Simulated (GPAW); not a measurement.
# GaN: optical spectrum from first principles

Aim: the dielectric function of GaN, and the optical constants that follow from it.

Method: DFT, PBE, plane-wave PAW (GPAW data sets), scalar-relativistic, RPA, optical limit, in GPAW 26.7.0.

## Step 1: The starting structure

Symmetry: F-43m, No. 216, cubic system. Conventional cell: a = 4.507 Å, b = 4.507 Å, c = 4.507 Å, α = 90.00°, β = 90.00°, γ = 90.00°. Nearest to Ga lie 4 N at 1.95 Å. Nearest to N lie 4 Ga at 1.95 Å. Farther neighbours and most contacts between anions are not listed.

## Step 2: Ground state

First the ground state: is it a metal or has it a gap?

This step: DFT, PBE, plane-wave PAW (GPAW data sets), scalar-relativistic, ground state (GPAW 26.7.0).

gs.py reads:

```python
from ase import Atoms
from ase.dft.bandgap import bandgap
from gpaw import GPAW, PW, FermiDirac

atoms = Atoms(['Ga', 'N'],
              cell=[[0.000000000000, 2.253500607500, 2.253500607500],
                    [2.253500607500, 0.000000000000, 2.253500607500],
                    [2.253500607500, 2.253500607500, 0.000000000000]],
              scaled_positions=[[0.000000000000, 0.000000000000, 0.000000000000],
                                [0.250000000000, 0.250000000000, 0.250000000000]],
              pbc=[True, True, True])
atoms.calc = GPAW(mode=PW(500), xc='PBE', kpts={'size': (9, 9, 9), 'gamma': True},
                  occupations=FermiDirac(0.05), maxiter=150, txt='gs.txt')
print('energy (eV)', atoms.get_potential_energy())
print('Fermi level (eV)', atoms.calc.get_fermi_level())
print('valence electrons', atoms.calc.get_number_of_electrons())
print('gap (eV)', bandgap(atoms.calc, output=None)[0])
print('direct gap (eV)', bandgap(atoms.calc, direct=True, output=None)[0])
atoms.calc.write('gs.gpw')
```

The run is started by

```bash
OMP_NUM_THREADS=1 python gs.py
```

Numbers of over 12 decimals in the logs are rounded to 6 here.

Log:

```text
__  _  _
 | _ |_)|_||  |
 |__||  | ||/\| - 26.7.0

Versions:
  Python: 3.12.14
  ASE:    3.29.0
  Numpy:  2.5.5
  Scipy:  1.18.1
  Libxc:  7.0.0

Input parameters:
  mode=PW(ecut=500.0),
  kpts=MonkhorstPack(size=(9, 9, 9), gamma=True),
  maxiter=150,
  occupations=Occupations(name='fermi-dirac', width=0.05, fixmagmom=False),
  xc=XC(name='PBE')

Diagonalizing LCAO Hamiltonian
Converting LCAO to pw mode

           N
       Ga

Atoms  # Å, Bohr magnetons
|   | symbol |        x |        y |        z |    initial magnetic moments |
| 0 |     Ga | 0.000000 | 0.000000 | 0.000000 | ( 0.0000,  0.0000,  0.0000) |
| 1 |      N | 1.126750 | 1.126750 | 1.126750 | ( 0.0000,  0.0000,  0.0000) |

Unit cell  # Å
| periodic |        x |        y |        z |  lengths |    angles |
|      yes | 0.000000 | 2.253501 | 2.253501 | 3.186931 | 60.000000 |
|      yes | 2.253501 | 0.000000 | 2.253501 | 3.186931 | 60.000000 |
|      yes | 2.253501 | 2.253501 | 0.000000 | 3.186931 | 60.000000 |

Number of symmetries: 24
Symmetry operations  # r_c * U_cc + t_c -> r_c
|    | kind |            matrix            |
|  0 |  E   |  1, 0, 0,  0, 1, 0,  0, 0, 1 |
|  1 |  σ   |  1, 0, 0,  0, 0, 1,  0, 1, 0 |
|  2 |  σ   |  1, 0,-1,  0, 1,-1,  0, 0,-1 |
|  3 |  C3  |  1, 0,-1,  0, 0,-1,  0, 1,-1 |
|  4 |  C3  |  1,-1, 0,  0,-1, 1,  0,-1, 0 |
|  5 |  σ   |  1,-1, 0,  0,-1, 0,  0,-1, 1 |
|  6 |  σ   |  0, 1, 0,  1, 0, 0,  0, 0, 1 |
|  7 |  C3  |  0, 1, 0,  0, 0, 1,  1, 0, 0 |
|  8 |  C2  |  0, 1,-1,  1, 0,-1,  0, 0,-1 |
|  9 |  S4  |  0, 1,-1,  0, 0,-1,  1, 0,-1 |
| 10 |  C3  |  0, 0, 1,  1, 0, 0,  0, 1, 0 |
| 11 |  σ   |  0, 0, 1,  0, 1, 0,  1, 0, 0 |
| 12 |  S4  |  0, 0,-1,  1, 0,-1,  0, 1,-1 |
| 13 |  C3  |  0, 0,-1,  0, 1,-1,  1, 0,-1 |
| 14 |  S4  |  0,-1, 1,  1,-1, 0,  0,-1, 0 |
| 15 |  C2  |  0,-1, 1,  0,-1, 0,  1,-1, 0 |
| 16 |  C3  |  0,-1, 0,  1,-1, 0,  0,-1, 1 |
| 17 |  S4  |  0,-1, 0,  0,-1, 1,  1,-1, 0 |
| 18 |  S4  | -1, 1, 0, -1, 0, 1, -1, 0, 0 |
| 19 |  C3  | -1, 1, 0, -1, 0, 0, -1, 0, 1 |
| 20 |  C3  | -1, 0, 1, -1, 1, 0, -1, 0, 0 |
| 21 |  S4  | -1, 0, 1, -1, 0, 0, -1, 1, 0 |
| 22 |  σ   | -1, 0, 0, -1, 1, 0, -1, 0, 1 |
| 23 |  C2  | -1, 0, 0, -1, 0, 1, -1, 1, 0 |

BZ-sampling:
  Number of BZ points: 729
  Number of IBZ points: 35

  Monkhorst-Pack size: [9, 9, 9]
  Monkhorst-Pack shift: [0, 0, 0]

K-points  # in reciprocal-cell coordinates
|     |                                coordinates |     weight |
|   0 | (  0.00000000,   0.00000000,   0.00000000) | 0.00137174 |
|   1 | (  0.11111111,   0.11111111,   0.00000000) | 0.00823045 |
|   2 | (  0.11111111,   0.11111111,   0.11111111) | 0.01097394 |
|   3 | (  0.22222222,   0.11111111,   0.11111111) | 0.01646091 |
|   4 | (  0.22222222,   0.22222222,   0.00000000) | 0.00823045 |
|   5 | (  0.22222222,   0.22222222,   0.11111111) | 0.03292181 |
|   6 | (  0.22222222,   0.22222222,   0.22222222) | 0.01097394 |
|   7 | (  0.33333333,   0.22222222,   0.11111111) | 0.03292181 |
|   8 | (  0.33333333,   0.22222222,   0.22222222) | 0.03292181 |
|   9 | (  0.33333333,   0.33333333,  -0.33333333) | 0.01646091 |
| ... |                                            |            |
|  34 | (  0.44444444,   0.44444444,   0.44444444) | 0.01097394 |

Plane wave coefficients: 592
Cutoff: 500.0 eV

Spin-components: 1 (collinear spins)
Bands:           8
Projectors:      10
Spin-degeneracy: 2
Datatype:        complex128

Parallelization:
  kpt:    1
  domain: 1
  band:   1

Density:
  Valence electrons: 8.0
  Components: 1
  Grid points: [18 18 18]
  Charge: 0.0  # |e|

Potential:
  Grid points: [18 18 18]

species:
  Ga:
    name:    Gallium
    id:
    Z:       31.0
    valence: 3
    core:    28
    charge:  0.0  # [|e|]
    compensation charges:
      type: gauss
      rc: 0.37  # [Å]
      lmax: 2
    cutoffs:
      filter: 2.06  # [Å]
      core: 4.17  # [Å]
    projectors
    | kind |    occ | energy [eV] | rcut [Å] |
    |   4s |  2.000 |      -8.945 |    1.164 |
    |   4p |  1.000 |      -2.580 |    1.164 |
    |    s |        |      18.266 |    1.164 |
    |    p |        |      24.631 |    1.164 |
    |    d |        |       0.000 |    1.164 |

    Using partial waves for Ga as LCAO basis

  N:
    name:    Nitrogen
    id:
    Z:       7.0
    valence: 5
    core:    2
    charge:  0.0  # [|e|]
    compensation charges:
      type: gauss
      rc: 0.18  # [Å]
      lmax: 2
    cutoffs:
      filter: 1.11  # [Å]
      core: 0.96  # [Å]
    projectors
    | kind |    occ | energy [eV] | rcut [Å] |
    |   2s |  2.000 |     -18.583 |    0.603 |
    |   2p |  3.000 |      -7.089 |    0.529 |
    |    s |        |       8.629 |    0.603 |
    |    p |        |      20.123 |    0.529 |
    |    d |        |       0.000 |    0.577 |

    Using partial waves for N as LCAO basis

Reference energy: -54366.393033  # eV

eigensolver:
  PPCG
  Converge bands: occupied
  niter=2

density mixing:
  MSR1-Mixer
  Pratt-step length: 0.05
  Maximum mixing coefficient: 0.75
  Old densities: 10
  SVD Regularization: 0.005
  Good broyden scale: 1.0
  Trust region scale: 1.0
  Backstep threshold: 4.0
  History deletion threshold: 6.0
  Fourier metric: weight=20.0, sigma=0.015

occupation numbers:
  Fermi-Dirac:
    width: 0.0500  # eV

poisson solver:
  ecut: 4000.0  # eV

xc functional:
  name: PBE with 2 nearest neighbor stencil

convergence criteria:
- Maximum [total energy] change in last 3 cyles: 0.0005 eV / valence electron
- Maximum integral of absolute [dens]ity change: 0.0001 electrons / valence electron
- Maximum integral of absolute [eigenst]ate change: 4e-08 eV^2 / valence electron
maximum number of iterations: 150

SCF iterations
|iter     |      energy | eigst |  dens |
|iter:   1||  -13.122840 | -0.35 |       |
|iter:   2||  -12.688250 | -1.86 | -0.58 |
|iter:   3||  -11.494507 | -0.51 | -0.63 |
|iter:   4||  -11.491735 | -2.93 | -1.30 |
|iter:   5||  -11.491688c| -3.47 | -1.58 |
|iter:   6||  -11.491707c| -5.30 | -2.84 |
|iter:   7||  -11.491721c| -6.08 | -3.17 |
|iter:   8||  -11.491721c| -7.87c| -4.30c|

Converged in 8 steps
SCF loop duration: 2.132 s (0.266 s/step)
Energy contributions relative to reference atoms: (reference = -54366.393033)

Energy contributions:
  Kinetic:          30.918047
  Coulomb:         -26.326780
  Zero:              0.000379
  External:          0.000000
  Xc:              -16.083367
  Entropy:          -0.000000
  Spinorbit:         0.000000
  ----------------------------
  Free energy:     -11.491721
  Extrapolated:    -11.491721

dipole moment: (-12.585783, -12.585783, -12.585783)  # |e|*Ang

Fermi level: 7.333
Eigenvalues  # (at kpt = [0.000, 0.000, 0.000])
| band index |      eig [eV] | occ [0-2] |
|          0 |        -9.534 |     2.000 |
|          1 |         6.454 |     2.000 |
|          2 |         6.454 |     2.000 |
|          3 |         6.454 |     2.000 |
|          4 |         8.163 |     0.000 |
|          5 |        16.806 |     0.000 |
|          6 |        16.806 |     0.000 |
|          7 |        16.806 |     0.000 |

Gap: 1.709 eV
Transition (v -> c):
  (s=0, k=0, n=3, [0.00, 0.00, 0.00]) -> (s=0, k=0, n=4, [0.00, 0.00, 0.00])
No difference between direct/indirect transitions

--- standard output ---
energy (eV) -11.491721
Fermi level (eV) 7.332939
valence electrons 8.0
gap (eV) 1.708825
direct gap (eV) 1.708825
```

The job ended after 4.2 s (1 thread of Intel Xeon Gold 6455B (Sapphire Rapids), shared host; peak memory 0.12 GiB).

This step gave:

| Item | Value |
| --- | --- |
| energy | -11.49 eV |
| Fermi energy | 7.333 eV |
| gap on the k-mesh | 1.709 eV |
| direct gap on the mesh | 1.709 eV |
| electrons | 8 |

There is a gap, 1.71 eV on this mesh (points off the mesh can give less), so no carriers' term is needed.

## Step 3: Bands for the response

The response needs many more empty bands than the density does.

This step: DFT, PBE, plane-wave PAW (GPAW data sets), scalar-relativistic, bands at fixed density (GPAW 26.7.0).

nscf.py reads:

```python
from ase.dft.bandgap import bandgap
from gpaw import GPAW, FermiDirac

calc = GPAW('gs.gpw').fixed_density(kpts={'size': (13, 13, 13), 'gamma': True}, nbands=24, convergence={'bands': 18},
                                    occupations=FermiDirac(0.001), txt='nscf.txt')
print('gap (eV)', bandgap(calc, output=None)[0])
print('direct gap (eV)', bandgap(calc, direct=True, output=None)[0])
print('top band over the Fermi level (eV)', min(calc.get_eigenvalues(kpt=k)[17] for k in range(len(calc.get_ibz_k_points()))) - calc.get_fermi_level())
calc.write('full.gpw', mode='all')
```

The run is started by

```bash
OMP_NUM_THREADS=1 python nscf.py
```

Log:

```text
Diagonalizing LCAO Hamiltonian
Converting LCAO to pw mode
convergence criteria:
- Maximum integral of absolute [eigenst]ate change: 4e-08 eV^2 / valence electron
maximum number of iterations: 150

SCF iterations
|iter     |      energy | eigst |  dens |
|iter:   1||             | +3.09 |       |
|iter:   2||             | +1.15 |       |
|iter:   3||             | -1.69 |       |
|iter:   4||             | -3.71 |       |
|iter:   5||             | -6.09 |       |
|iter:   6||             | -7.22 |       |
|iter:   7||             | -8.15c|       |
SCF steps: 7
  __  _  _
 | _ |_)|_||  |
 |__||  | ||/\| - 26.7.0

Versions:
  Python: 3.12.14
  ASE:    3.29.0
  Numpy:  2.5.5
  Scipy:  1.18.1
  Libxc:  7.0.0

Input parameters:
  mode=PW(ecut=500.0),
  convergence={'bands': 18},
  gpts=array([18, 18, 18]),
  kpts=MonkhorstPack(size=(13, 13, 13), gamma=True),
  maxiter=150,
  nbands=24,
  occupations=Occupations(name='fermi-dirac', width=0.001, fixmagmom=False),
  parallel={},
  xc=XC(name='PBE')

--- standard output ---
gap (eV) 1.708825
direct gap (eV) 1.708825
top band over the Fermi level (eV) 28.264770
```

The job ended after 11 s (1 thread; peak memory 0.16 GiB).

## Step 4: Dielectric function, RPA

Transitions between filled and empty bands, summed over the zone, give the optical response, so mesh, band count and broadening shape it.

The induced potential is part of this response.

This step: DFT, PBE, plane-wave PAW (GPAW data sets), scalar-relativistic, RPA, optical limit (GPAW 26.7.0).

df.py reads:

```python
from gpaw.response.df import DielectricFunction

df = DielectricFunction('full.gpw', frequencies={'type': 'nonlinear', 'domega0': 0.03, 'omega2': 8},
                        ecut=50,
                        eta=0.15,
                        nbands=18,
                        txt='df.txt')
for direction in ['x']:
    df.get_dielectric_function(xc='RPA', direction=direction, filename=f'df_{direction}.csv')
```

The run is started by

```bash
OMP_NUM_THREADS=1 python df.py
```

Log:

```text
Using integrator: PointIntegrator
NonLinearFrequencyDescriptor(from 0.000 to 49.084 eV, 463 points)
Nonperiodic BCs:  [False False False]
Using integrator: PointIntegrator
NonLinearFrequencyDescriptor(from 0.000 to 49.084 eV, 463 points)
Nonperiodic BCs:  [False False False]

Calculating chi0 body with:
    Ground state adapter containing:
    Number of spins: 1
    Number of kpoints: 2197
    Number of irreducible kpoints: 84
    Number of completely occupied states: 4
    Number of partially occupied states: 4

    Linear response parametrization:
    q_c: [0.0, 0.0, 0.0]
    Number of frequency points: 463
    Planewave cutoff: 50.0
    Number of bands: 18
    Number of planewaves: 15
    Broadening (eta): 0.15

Integrating chi0 body.

Symmetries of q_c:
    Direct symmetries (Uq -> q): 24
    Indirect symmetries (TUq -> q): 24
In total 48 allowed symmetries.

84 groups of equivalent kpoints. 96.176604% reduction.

Integral kind: spectral function

Calculating chi0 optical extensions with:
    Ground state adapter containing:
    Number of spins: 1
    Number of kpoints: 2197
    Number of irreducible kpoints: 84
    Number of completely occupied states: 4
    Number of partially occupied states: 4

    Linear response parametrization:
    Number of frequency points: 463
    Planewave cutoff: 50.0
    Number of bands: 18
    Number of planewaves: 15
    Broadening (eta): 0.15
Integrating chi0 head and wings.

Symmetries of q_c:
    Direct symmetries (Uq -> q): 24
    Indirect symmetries (TUq -> q): 24
In total 48 allowed symmetries.

84 groups of equivalent kpoints. 96.176604% reduction.

Integral kind: spectral function wings
```

Elapsed: 2.6 s, on 1 thread; peak memory 0.2 GiB.

Numbers from this step:

- electronic dielectric constant ε∞, mean over x, y and z (by symmetry where fewer were run): 5.821
- main peak of Im epsilon, first axis: 7.172 eV

Some rows of df_x.csv (energy; Re and Im without local fields; Re and Im with them):

```text
0.000000, 6.015698, -0.000000, 5.821226, 0.000000
0.429336, 6.053230, 0.027276, 5.859170, 0.027597
0.878195, 6.187226, 0.068106, 5.994931, 0.069143
1.347938, 6.519115, 0.197462, 6.332826, 0.201818
1.840057, 6.350919, 0.629999, 6.154877, 0.647758
2.356191, 7.105132, 1.815056, 6.932037, 1.872961
2.898142, 6.556598, 1.253442, 6.343702, 1.303117
3.467895, 6.955223, 2.331631, 6.728199, 2.436202
4.067647, 6.423062, 1.664106, 6.105900, 1.736385
4.699832, 6.881619, 2.676614, 6.499999, 2.801933
5.367152, 7.639570, 4.080341, 7.134772, 4.239385
6.072622, 7.272778, 7.232219, 6.473505, 7.271480
6.819608, 4.656471, 7.974729, 4.034679, 7.559617
7.611886, 2.577954, 6.880807, 1.894486, 6.330979
8.453705, 1.867952, 3.368646, 0.932067, 2.864551
9.349861, 1.655037, 7.040136, 1.654466, 5.366526
10.305790, -0.473513, 5.198191, 0.078286, 4.200561
11.327680, -0.114534, 6.046370, 1.012223, 4.639482
12.422601, -3.055870, 3.573380, -2.098092, 4.378709
13.598673, -2.230352, 1.798084, -2.034608, 2.234865
```

Values under the direct gap are tails of Lorentzian lines. The Im ε, E ∥ x by photon energy; read off at these points:

| photon energy (eV) | Im ε, E ∥ x |
| --- | --- |
| 0.00 | 0 |
| 0.50 | 0.0328 |
| 1.00 | 0.0871 |
| 1.50 | 0.373 |
| 2.00 | 0.508 |
| 2.50 | 1.70 |
| 3.00 | 1.54 |
| 3.50 | 2.54 |
| 4.00 | 1.93 |
| 4.50 | 3.05 |
| 5.00 | 2.81 |
| 5.50 | 4.60 |
| 6.00 | 6.82 |
| 6.12 | 7.28 |
| 6.50 | 6.58 |
| 7.00 | 7.53 |
| 7.15 | 7.87 |
| 7.50 | 6.14 |
| 8.00 | 5.91 |
| 8.50 | 2.79 |
| 9.00 | 4.80 |
| 9.50 | 5.44 |
| 9.62 | 5.56 |
| 10.00 | 5.05 |
| 10.50 | 3.91 |
| 11.00 | 4.15 |
| 11.50 | 5.02 |
| 11.87 | 5.25 |
| 12.00 | 5.22 |
| 12.50 | 3.96 |
| 13.00 | 3.32 |
| 13.50 | 2.54 |

Re ε, E ∥ x against photon energy:

| photon energy (eV) | Re ε, E ∥ x |
| --- | --- |
| 0.0 | 5.82 |
| 0.5 | 5.87 |
| 1.0 | 6.06 |
| 1.5 | 6.52 |
| 2.0 | 6.48 |
| 2.5 | 6.03 |
| 3.0 | 6.44 |
| 3.5 | 6.61 |
| 4.0 | 6.05 |
| 4.5 | 6.64 |
| 5.0 | 6.75 |
| 5.5 | 6.66 |
| 6.0 | 7.25 |
| 6.5 | 5.45 |
| 7.0 | 3.42 |
| 7.5 | 1.70 |
| 8.0 | -0.146 |
| 8.5 | 1.34 |
| 9.0 | 2.61 |
| 9.5 | 1.50 |
| 10.0 | -0.0976 |
| 10.5 | 0.122 |
| 11.0 | 0.868 |
| 11.5 | 0.506 |
| 12.0 | -0.692 |
| 12.5 | -2.18 |
| 13.0 | -1.77 |
| 13.5 | -2.10 |

Reflectivity at normal incidence, E ∥ x against photon energy; read off at these points:

photon energy (eV), reflectivity at normal incidence, E ∥ x (%) and a bar from the least value:
```
    0.000       17.1 #
    0.250       17.2 #
    0.500       17.3 #
    0.750       17.5 ##
    1.000       17.8 ##
    1.250       18.3 ##
    1.500       19.2 ###
    1.750       18.6 ###
    2.000       19.1 ###
    2.250       21.1 #####
    2.500       18.9 ###
    2.750       18.8 ###
    3.000       19.7 ####
    3.250       20.3 ####
    3.500       21.4 #####
    3.750       18.6 ###
    4.000       19.2 ###
    4.250       21.5 #####
    4.500       22.3 ######
    4.750       21.8 #####
    5.000       22.1 ######
    5.250       24.9 ########
    5.500       25.2 #########
    5.750       25.3 #########
    6.000       30.3 #############
    6.250       28.4 ############
    6.500       28.7 ############
    6.750       31.1 ##############
    7.000       31.4 ##############
    7.250       33.7 #################
    7.500       29.4 #############
    7.750       32.0 ###############
    8.000       34.1 #################
    8.250       26.9 ##########
    8.500       15.9 
    8.750       19.0 ###
    9.000       23.3 #######
    9.250       26.5 ##########
    9.500       27.5 ###########
    9.750       29.5 #############
    9.957       31.7 ###############
   10.000       31.6 ###############
   10.250       28.4 ############
   10.500       26.7 ##########
   10.750       21.9 ######
   11.000       24.2 ########
   11.250       24.7 ########
   11.500       28.9 ############
   11.750       31.0 ##############
   12.000       34.9 ##################
   12.250       38.9 #####################
   12.500       43.7 ##########################
   12.750       40.3 #######################
   13.000       40.9 #######################
   13.250       42.1 ########################
   13.500       47.1 #############################
   13.599       48.2 ##############################
   13.750       46.4 ############################
```

The loss function −Im 1/ε at q → 0, E ∥ x has structure finer than the step of the table below, so its rows give means over 0.5 eV, whole bins alone (the curve runs from 0 to 14.0 eV). Peaks (eV: height): 8.45: 0.316, 10.66: 0.280.

Values under the direct gap are tails of Lorentzian lines. Loss function −Im 1/ε at q → 0, E ∥ x against energy loss; means over each step:

| energy loss (eV) | loss function −Im 1/ε at q → 0, E ∥ x |
| --- | --- |
| 0.5 | 9.7e-4 |
| 1.0 | 0.00248 |
| 1.5 | 0.0109 |
| 2.0 | 0.0153 |
| 2.5 | 0.0373 |
| 3.0 | 0.0341 |
| 3.5 | 0.0495 |
| 4.0 | 0.0445 |
| 4.5 | 0.0518 |
| 5.0 | 0.0535 |
| 5.5 | 0.0648 |
| 6.0 | 0.0713 |
| 6.5 | 0.0928 |
| 7.0 | 0.110 |
| 7.5 | 0.144 |
| 8.0 | 0.184 |
| 8.5 | 0.254 |
| 9.0 | 0.162 |
| 9.5 | 0.171 |
| 10.0 | 0.202 |
| 10.5 | 0.257 |
| 11.0 | 0.234 |
| 11.5 | 0.201 |
| 12.0 | 0.189 |
| 12.5 | 0.202 |
| 13.0 | 0.242 |
| 13.5 | 0.246 |

Values under the direct gap are tails of Lorentzian lines. The Im ε, E ∥ x by photon energy; read off at these points:

| photon energy (eV) | without local fields | with local fields |
| --- | --- | --- |
| 0.00 | 0 | 0 |
| 0.50 | 0.0324 | 0.0328 |
| 1.00 | 0.0856 | 0.0871 |
| 1.50 | 0.364 | 0.373 |
| 2.00 | 0.494 | 0.508 |
| 2.50 | 1.64 | 1.70 |
| 3.00 | 1.48 | 1.54 |
| 3.50 | 2.43 | 2.54 |
| 4.00 | 1.84 | 1.93 |
| 4.50 | 2.90 | 3.05 |
| 5.00 | 2.69 | 2.81 |
| 5.50 | 4.45 | 4.60 |
| 6.00 | 6.76 | 6.82 |
| 6.12 | 7.27 | 7.28 |
| 6.50 | 6.90 | 6.58 |
| 7.00 | 7.94 | 7.53 |
| 7.15 | 8.45 | 7.87 |
| 7.50 | 6.59 | 6.14 |
| 7.79 | 7.31 | 6.70 |
| 8.00 | 6.42 | 5.91 |
| 8.50 | 3.35 | 2.79 |
| 9.00 | 6.47 | 4.80 |
| 9.22 | 7.21 | 5.40 |
| 9.50 | 7.11 | 5.44 |
| 9.62 | 7.19 | 5.56 |
| 10.00 | 6.07 | 5.05 |
| 10.50 | 4.77 | 3.91 |
| 11.00 | 5.33 | 4.15 |
| 11.40 | 6.20 | 4.89 |
| 11.50 | 6.04 | 5.02 |
| 12.00 | 5.11 | 5.22 |
| 12.50 | 3.22 | 3.96 |
| 13.00 | 2.80 | 3.32 |
| 13.50 | 2.03 | 2.54 |

Optical constants at common wavelengths, from n + ik = √ε:

| wavelength (nm) | n | k | R (%) | 1/α |
| --- | --- | --- | --- | --- |
| 1550 | 2.44 | 0.012 | 17.5 | 10 µm |
| 1064 | 2.48 | 0.025 | 18.1 | 3.4 µm |
| 800 | 2.57 | 0.094 | 19.3 | 680 nm |
| 633 | 2.53 | 0.100 | 18.8 | 502 nm |
| 450 | 2.49 | 0.292 | 18.8 | 122 nm |
| 365 | 2.65 | 0.400 | 21.4 | 73 nm |
| 248 | 2.65 | 0.529 | 22.1 | 37 nm |

Below the direct gap, k and the depth come from the tails of the Lorentzian lines, not from transitions.

Rows near the edge hang on the gap, which this functional as a rule makes too small, and phonon-assisted absorption is left out.

## Step 5: What came out

```yaml
electronic_dielectric_constant_eps_infinity_mean_over_x_y_and_z_by_symmetry_where_fewer_were_run_rpa: 5.82
main_peak_of_im_epsilon_first_axis: 7.17 eV
```

What this shows: At this level (PBE, RPA) GaN has ε∞ = 5.82 and n = 2.44 at 1550 nm, and Im ε peaks at 7.2 eV. On the mesh the gap is 1.71 eV and the least direct gap 1.71 eV. Local fields change the static value along x from 6.02 to 5.82 (-3 %). Distinct maxima of Im ε, read by a parabola through the highest points, lie at 6.10 eV (7.3), 7.17 eV (7.9), 7.76 eV (6.7) and 9.62 eV (5.6). Excitons and phonon-assisted transitions are missing; PBE gaps are as a rule too small, which pulls the onset down and ε∞ up. The sum runs over mesh points, so small or evenly spaced maxima can still be ripples of the mesh.

[Machine, clock and banner lines and Python warnings are left out of the logs.]

[Logs are printed without paths, hosts, clocks, repeated set-up lines and the standing remarks that a program may print on its own settings, such as how far it seeks lower states.]

[Hosts, paths, dates, database ids (printed as entryN), source tags and the programs' standing remarks are cut or masked in the printed files.]
